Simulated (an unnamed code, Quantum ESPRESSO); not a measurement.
## BeS: heat capacity C_V against temperature, fitted and tested on a withheld row

The database entry behind the starting cell differs from later determinations by our own check (0.1 to 0.3 % short, probably kX units), so it need not match the best structure at ambient conditions.

System: BeS, 1 Be and 1 S in the cell, space group F-43m. Cell as run: a = 3.449, b = 3.449, c = 3.449 Å, angles 60.0, 60.0, 60.0°, 2 atoms.

Method: DFT PBE, scalar-relativistic, plane waves, GBRV ultrasoft pseudopotentials (Quantum ESPRESSO 7.5). Settings shared by all rows: cutoff 45 Ry, 8×8×8 k-mesh, fixed occupations, 4×4×4 q-mesh, acoustic sum rule “simple”, DOS mesh 16×16×16. QE GBRV and the unnamed code, PseudoDojo differ by 1.9 cm⁻¹ in the root mean square and by 2.9 cm⁻¹ at most, 0.4 % of the highest mode compared (acoustic modes at Γ left out; ph.x's values are those before the sum rule); the two use different potentials, and the cell was not relaxed for the second set. These are harmonic frequencies at zero temperature: anharmonic shifts and linewidths and thermal expansion are left out.

Harmonic thermodynamic functions per atom, summed over the density of states scaled to three modes an atom; melting is ignored.

Results; the value marked ? is withheld:

```
temperature (K)  heat capacity C_V (J/mol-atom/K)
              0                              0.00
             50                              1.15
            100                              5.50
            200                             13.50
            300                             18.23
            400                             20.70
            500                             22.07
            600                             22.88
            700                                 ?
            800                             23.74
            900                             23.99
           1000                             24.16
```

Q: Fit the rows given and predict the heat capacity C_V at temperature = 700 K.

**Law.** At high temperature the harmonic heat capacity approaches 3R as C_V = 3R (1 − Θ²/20T²), a straight line in 1/T², with Θ the second-moment Debye temperature. Only rows above 0.85 × 3R are used. In symbols, C_V = c0 + c1 (10⁴/T²), with heat capacity C_V in J/mol-atom/K.

**Fit.** Least squares on 5 rows: the means are 0.0211498 for 10⁴/T² and 23.368 for the value; the sums about the means are Sxx = 6.3161e-4 and Sxy = -0.044064. So c1 = Sxy/Sxx = -69.7643 and c0 = 23.368 − c1 × 0.0211498 = 24.8435.

```csv
temperature (K),10⁴/T²,computed,fit,computed − fit
500,0.04,22.07,22.053,0.017
600,0.027778,22.88,22.906,-0.026
800,0.015625,23.74,23.753,-0.013
900,0.012346,23.99,23.982,0.008
1000,0.01,24.16,24.146,0.014
```

The intercept, 24.84, stands against 3R = 24.94 J/(mol K). From the slope, Θ = √(−20 × 10⁴ c1 / c0) = 749 K. The 1/T⁴ term that the line leaves out flattens the slope, so this Θ is somewhat low.

**Prediction.** At temperature = 700 K, 10⁴/T² = 0.020408, so the law predicts 23.420 J/mol-atom/K. The computed value is 23.40 J/mol-atom/K, 0.020 below the prediction (0.1 % of it). The row lies between fitted rows, so this is an interpolation. The miss is about equal to the rms residual of the fit, 0.017.

Measured cost of this study's runs, whether or not they are used above (PBE, BeS, 2 atoms, k-mesh 8×8×8, cutoff 45 Ry), on shared hosts:

| program | run | q-mesh | hardware | wall time |
| --- | --- | --- | --- | --- |
| Quantum ESPRESSO's pw.x | SCF | – | 4 MPI ranks of Arm Neoverse V2 | 2.8 s |
| Quantum ESPRESSO's ph.x | phonons by linear response | 4×4×4 | 4 MPI ranks of Arm Neoverse V2 | 13 min |
| Quantum ESPRESSO's matdyn.x | phonon density of states | 4×4×4 | 1 thread of Arm Neoverse V2 | 5.2 s |

Each time is that of one step. Some steps read the files of earlier runs, which need not all be listed here.

[Host names and launcher messages were left out of these logs when they were recorded.]

[Logs are printed without paths, hosts, clocks, repeated set-up lines and the standing remarks that a program may print on its own settings, such as how far it seeks lower states.]

[Hosts, paths, dates, database ids (printed as entryN), source tags and the programs' standing remarks are cut or masked in the printed files.]
